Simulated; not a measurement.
# Mg_Si (site 1) (−2) in a 80-atom cell of CaMg3Si4O12 (C2), part 2 of 2

Wanted: the geometry of Mg_Si (site 1) at charge −2 in CaMg3Si4O12 (C2), and the states that it brings. We take a cell of 80 host atoms with 1 Si taken out and 1 Mg put in.

Plane-wave PAW DFT, PBEsol; relaxation and single points of a defect supercell at fixed charge in a uniform background.

So far: Set-up; Relaxation, PBEsol.

**3. Levels and charges at this geometry**

Level of this step: plane-wave PAW DFT, PBEsol; single point of a charged defect supercell on the structure relaxed with PBEsol.

Defect states can disperse in a cell of this size, so the energy is taken again at a 2×2×2 shifted mesh, on the relaxed structure. This run also reports how far each state near the gap is spread.

The sampling is now a 2×2×2 shifted mesh.

qm2.point/input.yaml reads:

```yaml
crystal:
  checkpoint: "../qm2.relax.run"
  host: checkpoint
total_charge: -2
basis:
  ecutwfc: 420
  xc_grid: 2
hamiltonian:
  xc: pbesol
kpoints:
  mp_grid: { grid: [2, 2, 2], shift: [0.5, 0.5, 0.5] }
scf:
  occupations: { method: fermi_dirac, width: 0.01 }
  max_iter: 100
output:
  forces: true
  eigenvalues: true
  charged_corrections:
    epsilon: [[2.95, 0.0, 0.03], [0.0, 2.96, 0.0], [0.03, 0.0, 3.03]]
    static_epsilon: [[8.32, 0.0, -0.49], [0.0, 8.02, 0.0], [-0.49, 0.0, 7.21]]
    defect_position: [0.603407, 0.407914, 0.302472]
  eigenstates: { localisation: true }
  populations: true
checkpoint:
  read: "../qm2.relax.run"
  write: "../qm2.point.run"
  compress: false
  write_wavefunctions: false
  write_every: 100000
```

Launch:

```console
dft run input.yaml --threads 4 --pin off --max-ram 7536MiB --backend cpu --events-out ev --progress --plain --runs-dir out
```

Numbers of over 12 decimals in the logs are rounded to 6 here.

What it wrote:

```text
[...]
crystal.checkpoint: the structure is that of <dir>, a `relax` run, at its step 7: its result, under pbesol at a charge of -2 e; 80 atoms read, 0 with a starting moment; crystal.structure_sha256 for this input is
[...]
Crystal: 80 atoms, lattice volume = 867.851 Å³
Basis set: ecut = 420 eV, 16945 PW (Γ), exchange–correlation on 144×144×180 points (8 copies of the dense FFT grid, shifted against one another)
Bands: 340, of which v1, the nominal top of the filled ones, is band 260 counted from 1 (259 counted from 0)
Symmetry: 1 space group operations
[...]
k-points: 4 of 8 (time reversal used)
[...]
Stability of the state it starts from, as read at its close in the unpolarized treatment: not read negative (Ritz values of 1 − χ₀K, real part plus size of imaginary part, from 1.0 to 1.2, by its mixing steps under no symmetry)
[...]
iter 1 solved again at ethr=3.66e-7 eV; its pass at ethr=3.10e-3 eV (dr2=1.90e-3 eV) is discarded
[...]
SCF iter   5: F=-68366.825725 eV  HF=-68366.825725 eV  |F-HF|=1.34e-9  |Δ(HF+E_count)|=  3.35e-10  Δρ=3.30e-6  dr2=8.61e-8  ethr=1.92e-11  ⟨swp⟩=11.5  Hψ=6065  notcnv=0
SCF 1 converged in 5 iterations: F = -68366.825725 eV  dr2 = 8.61e-8
[...]
SCF converged after 5 iterations
Free energy (F): -68366.825725 eV
[...]
Internal energy: -68366.825725 eV  (E = F + TS)
E sigma→0 (E₀):  -68366.825725 eV
Fermi energy:    8.884227 eV
[...]
--- Forces (eV/Å), atoms counted from 1 ---
  atom   1  Ca    -0.00174960     0.00024815    -0.00398936
  atom   2  Ca     0.00933927    -0.00419167    -0.00330562
  [... 4 atoms left out ...]
  atom   7  Mg    -0.00133493    -0.00486842     0.00302723
  [... 5 atoms left out ...]
  atom  13  Mg    -0.00387817    -0.00285978    -0.00152595
  [... 8 atoms left out ...]
  atom  22  Si    -0.00396147    -0.00425792    -0.00879676
  atom  23  Si    -0.00009525    -0.00583212    -0.00254267
  [... 3 atoms left out ...]
  atom  27  Mg    -0.00165760    -0.00217866     0.00441531
  [... 15 atoms left out ...]
  atom  43  O      0.00260682     0.00169869     0.00052102
  [... 15 atoms left out ...]
  atom  59  O      0.00163931    -0.00171071     0.00341885
  [... 11 atoms left out ...]
  atom  71  O     -0.00488283     0.00254665    -0.00278641
  [... 3 atoms left out ...]
  atom  75  O      0.00616644     0.00402417     0.00766710
  [... 5 atoms left out ...]
  max |Σ_I F_I| component: 1.59e-4 eV/Å
[...]
F Makov-Payne    = n/a  (the rows are of the electrons' constant alone; dft place-levels tells what screens the charge)
[...]
--- Band table (eV) ---
[...]
[... further k-points left out ...]
--- Löwdin populations: 80 sites ---
  site symbol       q [e]
     0     Ca      8.2530
     1     Ca      8.2450
  [... 4 atoms left out ...]
     6     Mg      8.4142
  [... 5 atoms left out ...]
    12     Mg      8.3856
  [... 8 atoms left out ...]
    21     Si      2.4461
    22     Si      2.4495
  [... 3 atoms left out ...]
    26     Mg      8.4219
  [... 15 atoms left out ...]
    42      O      7.4230
  [... 15 atoms left out ...]
    58      O      7.3556
  [... 11 atoms left out ...]
    70      O      7.0308
  [... 3 atoms left out ...]
    74      O      7.0484
  [... 5 atoms left out ...]
  spilling = 0.011677 (of n_electrons = 520.000000)
```

The job ended after 77 s (4 threads of Arm Neoverse V2, shared host; peak memory 4.9 GiB; 4.8 min of CPU time).

Under PBEsol at a 2×2×2 shifted mesh the largest force component on this structure is 0.01 eV/Å.

States next to the filling edge at the first k-point, on the run's own zero (eigenstates.tsv). The participation number counts the atoms that a state is spread over, of 80; bands count from 0.

```csv
spin,band,energy (eV),occupation,participation,largest share on,share
both,254,5.742,2.00,7.0,O43,0.30
both,255,5.841,2.00,3.1,O43,0.56
both,256,5.869,2.00,4.7,O43,0.42
both,257,6.395,2.00,2.4,O59,0.63
both,258,6.804,2.00,1.7,O59,0.76
both,259,6.902,2.00,1.7,O59,0.77
both,260,10.857,0.00,64.5,Mg16,0.04
both,261,12.114,0.00,41.2,Mg16,0.08
both,262,12.274,0.00,24.9,Mg13,0.13
both,263,12.571,0.00,33.9,Mg14,0.09
both,264,12.685,0.00,40.9,Ca2,0.08
```

Under PBEsol at the first k-point of a 2×2×2 shifted mesh, the highest filled state is spread over 2 of 80 atoms, and the lowest empty one, 3.95 eV above it, is spread over 65 of 80 atoms.

Valence electrons by atom (Löwdin), nearest atoms first, with the excess over far atoms of the same element, which can also hold differences between inequivalent host sites (the log counts sites from 0):

```csv
atom,distance from the centre (Å),electrons,excess
Mg27,0.17,8.422,0.027
O43,1.80,7.423,0.463
O59,1.83,7.356,0.396
O71,1.92,7.031,0.071
O75,2.08,7.048,0.088
Ca1,2.97,8.253,0.008
Si22,3.05,2.446,0.037
Mg13,3.07,8.386,-0.010
```

**4. Outcome**

```
charge                                                                 : −2
total moment                                                           : none, the run has no spin polarisation
energy gained in the first finished relaxation of this state as set up : 7.51 eV, from the randomly displaced start
largest displacement from the ideal sites                              : 0.52 Å
neighbours of Mg27                                                     : O 1.86, O 1.86, O 1.92, O 1.98, Ca 3.04, Si 3.08 Å
move of Mg27 off its site                                              : 0.16 Å
highest filled state at the first k-point                              : spread over 2 of 80 atoms
lowest empty state at the first k-point                                : 3.95 eV above it, spread over 65 of 80 atoms
```

What this shows: At charge −2 the cell relaxes by 7.51 eV from its start (a figure that depends in part on that start) in its first finished relaxation; after the last one (PBEsol) atoms stand up to 0.52 Å from the ideal sites; at the first k-point the highest filled state is spread over 2 of 80 atoms and the lowest empty one lies 3.95 eV above it. The energy fell by 7.508 eV from the randomly displaced start; against the sites as typed, O75 ends farthest off, by 0.52 Å, once the mean shift is taken out. Atoms in the farther half of the cell moved by 0.11 Å (median): the host may distort by itself, the coarse k-points may move its atoms, or the cell is too small for the defect's strain, so these moves and energies may not be those of an isolated defect. Limits: PBEsol makes the gap too small and tends to spread out bound carriers.

[Logs are printed without paths, hosts, clocks, repeated set-up lines and the standing remarks that a program may print on its own settings, such as how far it seeks lower states.]

[Hosts, paths, dates, database ids (printed as entryN), source tags and the programs' standing remarks are cut or masked in the printed files.]

[A defect's name tells the site on which it was built; relaxed atoms can leave that site.]

[For some hosts the program warned that the k-mesh of the response run may be too coarse for force constants and the static dielectric constant; such warnings are not shown here.]
